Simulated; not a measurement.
**Charge state +3 of Al_i (4-fold void) in AlN (F-43m)**

Wanted: the geometry of Al_i (4-fold void) at charge +3 in AlN (F-43m), and the states that it brings. We take a cell of 54 host atoms with 1 Al put in.

Method: plane-wave PAW DFT, r2SCAN; relaxation and single points of a defect supercell at fixed charge in a uniform background.

## (1) Set-up

The cell holds 55 atoms: 28 Al and 27 N. Cell: a = 9.270 Å, b = 9.270 Å, c = 9.270 Å, α = 60.0°, β = 60.0°, γ = 60.0°. It derives from AlN (space group F-43m). Nearest the centre at fractional (0.250, 0.917, 0.250): Al55 at 0.00 Å, Al21 at 1.89 Å, Al3 at 1.89 Å, Al19 at 1.89 Å, Al33 at 1.89 Å, N4 at 2.18 Å, N20 at 2.18 Å, N2 at 2.18 Å. The cell carries charge +3.

Structure file:

```xyz
55
Lattice="0.0000 6.5546 6.5546 6.5546 0.0000 6.5546 6.5546 6.5546 0.0000" Properties=species:S:1:pos:R:3 pbc="T T T"
Al    0.0000    0.0000    0.0000
N     1.0924    1.0924    1.0924
Al    2.1849    2.1849    0.0000
N     3.2773    3.2773    1.0924
Al    4.3698    4.3698    0.0000
N     5.4622    5.4622    1.0924
Al    2.1849    0.0000    2.1849
N     3.2773    1.0924    3.2773
Al    4.3698    2.1849    2.1849
N     5.4622    3.2773    3.2773
Al    6.5546    4.3698    2.1849
N     7.6471    5.4622    3.2773
Al    4.3698    0.0000    4.3698
N     5.4622    1.0924    5.4622
Al    6.5546    2.1849    4.3698
N     7.6471    3.2773    5.4622
Al    8.7395    4.3698    4.3698
N     9.8320    5.4622    5.4622
Al    0.0000    2.1849    2.1849
N     1.0924    3.2773    3.2773
Al    2.1849    4.3698    2.1849
N     3.2773    5.4622    3.2773
Al    4.3698    6.5546    2.1849
N     5.4622    7.6471    3.2773
Al    2.1849    2.1849    4.3698
N     3.2773    3.2773    5.4622
Al    4.3698    4.3698    4.3698
N     5.4622    5.4622    5.4622
Al    6.5546    6.5546    4.3698
N     7.6471    7.6471    5.4622
Al    4.3698    2.1849    6.5546
N     5.4622    3.2773    7.6471
Al    6.5546    4.3698    6.5546
N     7.6471    5.4622    7.6471
Al    8.7395    6.5546    6.5546
N     9.8320    7.6471    7.6471
Al    0.0000    4.3698    4.3698
N     1.0924    5.4622    5.4622
Al    2.1849    6.5546    4.3698
N     3.2773    7.6471    5.4622
Al    4.3698    8.7395    4.3698
N     5.4622    9.8320    5.4622
Al    2.1849    4.3698    6.5546
N     3.2773    5.4622    7.6471
Al    4.3698    6.5546    6.5546
N     5.4622    7.6471    7.6471
Al    6.5546    8.7395    6.5546
N     7.6471    9.8320    7.6471
Al    4.3698    4.3698    8.7395
N     5.4622    5.4622    9.8320
Al    6.5546    6.5546    8.7395
N     7.6471    7.6471    9.8320
Al    8.7395    8.7395    8.7395
N     9.8320    9.8320    9.8320
Al    7.6471    3.2773    7.6471
```

Screening for the image-charge correction: ε∞ = 4.64, ε0 = 8.52, computed on the host (DFPT, PBEsol, on the r2SCAN cell), and a cell off the functional's own equilibrium shifts the ionic part.

The cell's shortest repeat is 9.3 Å.

## (2) Relaxation, r2SCAN

Random displacements of about 0.05 Å break the site symmetry at the start, so that the relaxation can reach a distorted minimum if there is one. Forces are taken at one point at (¼, ¼, ¼). The cell holds 3 electrons fewer than the neutral one, with a uniform background that keeps it neutral on the whole.

qp3.relax/input.yaml reads:

```yaml
crystal:
  lattice:
    - [0.0, 2.18487925, 2.18487925]
    - [2.18487925, 0.0, 2.18487925]
    - [2.18487925, 2.18487925, 0.0]
  atoms:
    - { symbol: Al, position: [0.0, 0.0, 0.0] }
    - { symbol: "N", position: [0.25, 0.25, 0.25] }
  supercell: [3, 3, 3]
  defects: [{ interstitial: { symbol: Al, position: [0.25, 0.916667, 0.25] } }]
total_charge: 3
basis:
  ecutwfc: 500
  xc_grid: 2
hamiltonian:
  xc: r2scan
kpoints:
  mp_grid: { grid: [1, 1, 1], shift: [0.25, 0.25, 0.25] }
scf:
  occupations: { method: fixed }
  max_iter: 100
output:
  forces: true
  charged_corrections: { epsilon: 4.64, static_epsilon: 8.52 }
relax:
  f_tol: 0.02
  max_steps: 80
  random_displacement: { amplitude: 0.05, seed: 7517 }
checkpoint:
  write: "../qp3.relax.run"
  compress: false
  write_wavefunctions: true
  write_every: 100000
```

The run is started by

```
$ dft run input.yaml --threads 4 --pin off --max-ram 7536MiB --backend cpu --events-out ev --progress --plain --runs-dir out
```

Numbers of over 12 decimals in the logs are rounded to 6 here.

The program printed:

```text
[... repeated set-up lines and file paths are left out, and long positions are rounded to six places ...]
Engine: dft, aarch64-unknown-linux-gnu
Pseudopotentials: kind: paw
Pseudopotential: Al, paw, valence charge 3, recommended cutoff 500 eV (meta_gga), Al.paw
Pseudopotential: N, paw, valence charge 5, recommended cutoff 500 eV (meta_gga), N.paw
Functional definition: r2SCAN
  parameter k0 = 0.174
  parameter k1 = 0.065
  parameter a1 = 4.9479
  exchange = r2scan_x(k0 = k0, k1 = k1, a1 = a1)
  correlation = r2scan_c
Crystal: 55 atoms, lattice volume = 563.217 Å³
Basis set: ecut = 500 eV, 14331 PW (Γ), exchange–correlation on 144×144×144 points (8 copies of the dense FFT grid, shifted against one another)
Bands: 163, of which v1, the nominal top of the filled ones, is band 108 counted from 1 (107 counted from 0)
Symmetry: 1 space group operations
k-points: 1
Non-local potential: Al, projectors of the file, l = 0: 2, l = 1: 2, l = 2: 1
Non-local potential: N, projectors of the file, l = 0: 2, l = 1: 2, l = 2: 1
PAW form: soft (Blöchl's): semilocal exchange-correlation on the pseudo side does not see the compensation charge
PAW frozen core: Al, regenerated for the run's functional (the file was generated under x = pbe(κ = 0.804, μ = 0.219515), c = pbe(β = 0.066725))
PAW frozen core: N, regenerated for the run's functional (the file was generated under x = pbe(κ = 0.804, μ = 0.219515), c = pbe(β = 0.066725))
PAW one-centre angular grid: Al, 302 points (default); XC on 160 Gauss nodes
PAW one-centre angular grid: N, 302 points (default); XC on 160 Gauss nodes
Initial density: superposition of atomic densities (neutral atoms scaled as one to the charged cell's electrons: chi_scale 0, normalization atom), corrected by the library's trained network
Initial wavefunctions: pseudopotential atomic-orbital guess
Functional: x = r2scan, c = r2scan; τ floored in thin density (d = 2e-4 eV/Å³)
SCF iter   1: F=—  HF=-25615.115806 eV  |F-HF|=—  |Δ(HF+E_count)|=         —  Δρ=2.72e-2  dr2=6.83e0  dr2_τ=5.36e0  ethr=1.77e-3  ⟨swp⟩=5.0  Hψ=572  notcnv=0  defer=51
preconditioner: auto → Resta (q_TF=auto, 2.326 Å⁻¹)  ε∞=3.6  [insulator: Δε(μ)=2.945 eV  Ē_g=14.268 eV  n_scr=112 (ndim 8)  ℏωp=23.0 eV  f_vac=0.000  ε∞_Penn≈3.6]
SCF iter   2: F=—  HF=-25615.350068 eV  |F-HF|=—  |Δ(HF+E_count)|=   2.34e-1  Δρ=9.20e-3  dr2=6.05e-1  dr2_τ=1.04e-1  ethr=1.77e-3  ⟨swp⟩=3.0  Hψ=276  notcnv=0  defer=53
SCF iter   3: F=—  HF=-25615.304668 eV  |F-HF|=—  |Δ(HF+E_count)|=   4.54e-2  Δρ=4.41e-3  dr2=1.01e-1  dr2_τ=4.28e-3  ethr=2.80e-4  ⟨swp⟩=4.0  Hψ=278  notcnv=0  defer=53
SCF iter   4: F=—  HF=-25615.291290 eV  |F-HF|=—  |Δ(HF+E_count)|=   1.34e-2  Δρ=7.54e-4  dr2=2.82e-3  dr2_τ=3.86e-4  ethr=4.66e-5  ⟨swp⟩=3.0  Hψ=200  notcnv=0  defer=53
SCF iter   5: F=—  HF=-25615.291260 eV  |F-HF|=—  |Δ(HF+E_count)|=   3.03e-5  Δρ=2.32e-4  dr2=2.74e-4  dr2_τ=3.84e-5  ethr=1.30e-6  ⟨swp⟩=2.0  Hψ=269  notcnv=0  defer=53
SCF iter   6: F=—  HF=-25615.291288 eV  |F-HF|=—  |Δ(HF+E_count)|=   2.78e-5  Δρ=9.65e-5  dr2=4.94e-5  dr2_τ=8.51e-6  ethr=1.27e-7  ⟨swp⟩=2.0  Hψ=223  notcnv=0  defer=53
SCF iter   7: F=-25615.291282 eV  HF=-25615.291282 eV  |F-HF|=3.20e-7  |Δ(HF+E_count)|=   5.70e-6  Δρ=1.87e-5  dr2=1.35e-6  dr2_τ=1.60e-7  ethr=4.63e-9  ⟨swp⟩=4.0  Hψ=463  notcnv=0
SCF 1 converged in 7 iterations: F = -25615.291282 eV  dr2 = 1.35e-6
  greatest PAW one-centre occupation: 0.802 electrons in one spin orbital (limit 2), on the N atom at site 33 (counted from 0), in its partial waves of l = 0
relax step   1: F+E_penalty+E_count = -25615.29128236 eV  Δ(F+E_penalty+E_count) = +0.000e0 eV  max|allowed force component| = 1.076e1 eV/Å  Δτ_max = 0.0000 Å  (7 SCF iters, dr2 threshold 1.00e-5 eV, accepted)
[... the SCF cycles and remarks between the steps are left out from here to the last step ...]
relax step   2: F+E_penalty+E_count = -25625.06330127 eV  Δ(F+E_penalty+E_count) = -9.772e0 eV  max|allowed force component| = 4.306e0 eV/Å  Δτ_max = 0.1955 Å  (6 SCF iters, dr2 threshold 1.00e-4 eV, accepted)
relax step   3: F+E_penalty+E_count = -25627.10294638 eV  Δ(F+E_penalty+E_count) = -2.040e0 eV  max|allowed force component| = 3.074e0 eV/Å  Δτ_max = 0.1316 Å  (6 SCF iters, dr2 threshold 1.00e-4 eV, accepted)
relax step   4: F+E_penalty+E_count = -25627.60746438 eV  Δ(F+E_penalty+E_count) = -5.045e-1 eV  max|allowed force component| = 1.117e-1 eV/Å  Δτ_max = 0.1717 Å  (5 SCF iters, dr2 threshold 1.00e-4 eV, accepted)
relax step   5: F+E_penalty+E_count = -25627.57525609 eV  Δ(F+E_penalty+E_count) = +3.221e-2 eV  max|allowed force component| = 2.276e-1 eV/Å  Δτ_max = 0.0277 Å  (6 SCF iters, dr2 threshold 7.80e-7 eV, rejected (line search))
relax step   6: F+E_penalty+E_count = -25627.61071568 eV  Δ(F+E_penalty+E_count) = -3.251e-3 eV  max|allowed force component| = 2.058e-2 eV/Å  Δτ_max = 0.0087 Å  (7 SCF iters, accepted)
SCF iter   1: F=—  HF=-25627.611169 eV  |F-HF|=—  |Δ(HF+E_count)|=         —  Δρ=2.64e-4  dr2=3.74e-4  dr2_τ=8.29e-4  ethr=3.19e-6  ⟨swp⟩=5.0  Hψ=324  notcnv=0  defer=53
SCF iter   2: F=—  HF=-25627.611111 eV  |F-HF|=—  |Δ(HF+E_count)|=   5.80e-5  Δρ=1.40e-4  dr2=9.58e-5  dr2_τ=3.57e-6  ethr=1.73e-7  ⟨swp⟩=3.0  Hψ=276  notcnv=0  defer=53
SCF iter   3: F=—  HF=-25627.610857 eV  |F-HF|=—  |Δ(HF+E_count)|=   2.54e-4  Δρ=4.34e-5  dr2=8.68e-6  dr2_τ=2.15e-6  ethr=4.43e-8  ⟨swp⟩=3.0  Hψ=191  notcnv=0  defer=51
SCF iter   4: F=—  HF=-25627.610857 eV  |F-HF|=—  |Δ(HF+E_count)|=   4.20e-7  Δρ=1.07e-5  dr2=4.78e-7  dr2_τ=3.31e-8  ethr=4.02e-9  ⟨swp⟩=2.0  Hψ=220  notcnv=0  defer=51
SCF iter   5: F=-25627.610857 eV  HF=-25627.610857 eV  |F-HF|=1.41e-8  |Δ(HF+E_count)|=   2.04e-7  Δρ=2.65e-6  dr2=4.05e-8  dr2_τ=6.12e-9  ethr=4.63e-11  ⟨swp⟩=4.0  Hψ=457  notcnv=0
SCF 7 converged in 5 iterations: F = -25627.610857 eV  dr2 = 4.05e-8
relax step   7: F+E_penalty+E_count = -25627.61085690 eV  Δ(F+E_penalty+E_count) = -1.412e-4 eV  max|allowed force component| = 1.455e-2 eV/Å  Δτ_max = 0.0068 Å  (5 SCF iters, accepted)
NSCF: frozen V_eff on 1 k-points
the band table was solved once a step of the walk had ended and its energy, with any forces and stress, was formed, with the checks that follow a solve (982 applications of the Hamiltonian). They found nothing against the state; [...]
iter 1 solved again at ethr=1.88e-11 eV; its pass at ethr=3.10e-3 eV (dr2=4.05e-8 eV) is discarded
SCF iter   1: F=—  HF=-25627.610857 eV  |F-HF|=—  |Δ(HF+E_count)|=         —  Δρ=2.64e-6  dr2=4.05e-8  dr2_τ=6.11e-9  ethr=1.88e-11  ⟨swp⟩=1.0  Hψ=455  notcnv=0
SCF iter   2: F=-25627.610857 eV  HF=-25627.610857 eV  |F-HF|=2.70e-9  |Δ(HF+E_count)|=   1.81e-9  Δρ=1.11e-6  dr2=7.47e-9  dr2_τ=8.76e-10  ethr=1.87e-11  ⟨swp⟩=3.0  Hψ=383  notcnv=0
SCF 8 converged in 2 iterations: F = -25627.610857 eV  dr2 = 7.47e-9
NSCF: frozen V_eff on 1 k-points
the band table was solved once a step of the walk had ended and its energy, with any forces and stress, was formed, with the checks that follow a solve (656 applications of the Hamiltonian). They found nothing against the state; [...]
SCF converged after 2 iterations
Free energy (F): -25627.610857 eV
Harris-Foulkes:  -25627.610857 eV  (|F-HF|=2.70e-9)
Internal energy: -25627.610857 eV  (E = F + TS)
E sigma→0 (E₀):  -25627.610857 eV
Fermi energy:    7.052839 eV
--- Per-component energies (eV) ---
  E_band       = 357.557361
  E_kinetic    = 4338.641852
  E_local      = -6043.086719  (includes V_loc(G=0)·N_el)
  E_nonlocal   = 1468.472523
  E_hartree    = 2137.020874
  E_xc         = -2682.902250
  E_vxc        = -3215.766543  (∫ρ·V_xc dr)
  E_paw        = -16738.323807  (= ΣΔE_a)
  E_vpaw       = -636.909469  (= ΣTr[D̂ρ^β])
  E_aug_tail   = 0.000457  (compensation charges beyond the density's cutoff)
  E_vtau       = 172.163527  (kinetic-family band-sum trace: ∫τ·v_τ [+ j·A + Jᵃ·Aᵃ] dr)
  E_ewald      = -8104.952519
  E_core_change = -2.481269  (= ΣΔE_core)
  E_smearing   = -0.000000  (= −TS)
  E_closure    = 0.000000  (closes the sum)
  E_deformation_potential = 52.921608  (in the stress; not in F)
  Σ components = -25627.610857   (vs F -25627.610857, Δ=0.00e0)
--- Forces (eV/Å), atoms counted from 1 ---
  atom   1  Al    -0.00209138     0.00775492     0.00245037
  atom   2  N     -0.00748248    -0.00855748    -0.00310633
  atom   3  Al     0.01514278    -0.00615833    -0.00057138
  atom   4  N     -0.00086614     0.01055322     0.00411776
  [... 11 atoms left out ...]
  atom  16  N     -0.00288150    -0.00188967    -0.00868092
  [... 2 atoms left out ...]
  atom  19  Al     0.00206007     0.01395025     0.01267578
  atom  20  N      0.00813282     0.00096593    -0.00897658
  atom  21  Al    -0.01245670    -0.01308645    -0.00137680
  [... 11 atoms left out ...]
  atom  33  Al    -0.00745041     0.01128218     0.00547686
  atom  34  N      0.01254363    -0.00279533     0.00065114
  [... 20 atoms left out ...]
  atom  55  Al     0.00144812     0.00391399     0.00674163
  max |Σ_I F_I| component: 3.21e-2 eV/Å
--- Charged-cell corrections in eV (Makov–Payne, q = +3.000 e, ε = 8.520) ---
  F (periodic)     = -25627.610857  (uncorrected; the corrections below are reported, never added to it)
  E_corr1          = +2.659943  (monopole, q²α_M/2εL)
  F Makov-Payne    = -25624.950914  (F + E_corr1; no measured alignment; for a localised charge, not one spread in a band: unchecked)
  no potential alignment in this run, which stands beside a crystal: run the host's input off dft write-host-input, and read the two finished runs by dft place-levels (neither reads a slab, a wire or a sheet, whose cell leaves a vacuum)
--- Band table (eV) ---
  k-point 0: bands = ["-9.1059", "-8.2760", "-7.8379", "-7.7643", [... 155 left out ...] "18.3780", "18.7077", "18.7100", "18.9364"]
--- Relaxed structure (7 steps of the walk, 6 accepted, 0 SCFs on fresh bases) ---
  F+E_penalty+E_count = -25627.61085690 eV   max|allowed force component| = 1.455e-2 eV/Å
  atoms:
    - { symbol: Al, position: [-0.001257, -0.002648, -8.525316196566764e-5] }
    - { symbol: N, position: [0.092517, 0.073957, 0.093625] }
    - { symbol: Al, position: [-0.039217, 0.012396, 0.345773] }
    - { symbol: N, position: [0.092570, 0.073872, 0.407076] }
    [... 11 atoms left out ...]
    - { symbol: N, position: [0.092541, 0.760369, 0.407175] }
    [... 2 atoms left out ...]
    - { symbol: Al, position: [0.344492, 0.012592, -0.038384] }
    - { symbol: N, position: [0.406042, 0.073841, 0.093620] }
    - { symbol: Al, position: [0.345851, 0.013699, 0.347173] }
    [... 11 atoms left out ...]
    - { symbol: Al, position: [0.344521, 0.628498, 0.345871] }
    - { symbol: N, position: [0.406064, 0.760383, 0.407057] }
    [... 20 atoms left out ...]
    - { symbol: Al, position: [0.249905, 0.917604, 0.250676] }
```

Run time: 46 s. Hardware: 4 threads of Arm Neoverse V2, shared host; peak memory 1.2 GiB; 2.9 min of CPU time.

The steps of the relaxation:

```csv
step,energy less that of the first step (eV),largest force component (eV/Å)
1,0.0000,10.7650
2,-9.7720,4.3064
3,-11.8117,3.0740
4,-12.3162,0.1117
5,-12.2840,0.2276
6,-12.3194,0.0206
7,-12.3196,0.0145
```

Relaxation step 5 was tried and not accepted.

The atoms that moved most (Å, from the sites as typed, ahead of the random displacement, the mean shift of all atoms taken out):

```csv
atom,dx,dy,dz,length
Al21,0.176,0.176,0.174,0.304
Al19,-0.174,-0.175,0.158,0.293
Al33,-0.173,0.159,-0.174,0.292
Al3,0.158,-0.172,-0.173,0.291
N22,0.082,0.082,0.082,0.142
N2,0.001,0.131,0.001,0.131
N16,0.001,0.001,0.131,0.131
N32,0.131,0.001,0.001,0.131
```

The largest force component ends at 0.0145 eV/Å, within the tolerance of 0.02 eV/Å. The energy fell by 12.32 eV, counted from the randomly displaced start.

Neighbours of Al55 at the end:

```csv
atom,distance (Å)
N20,2.048
N34,2.049
N4,2.049
N32,2.060
N2,2.061
N16,2.062
Al21,2.184
Al19,2.188
Al33,2.188
Al3,2.188
```

[end of part 1 of 2]

[Logs are printed without paths, hosts, clocks, repeated set-up lines and the standing remarks that a program may print on its own settings, such as how far it seeks lower states.]

[Hosts, paths, dates, database ids (printed as entryN), source tags and the programs' standing remarks are cut or masked in the printed files.]

[A defect's name tells the site on which it was built; relaxed atoms can leave that site.]

[For some hosts the program warned that the k-mesh of the response run may be too coarse for force constants and the static dielectric constant; such warnings are not shown here.]
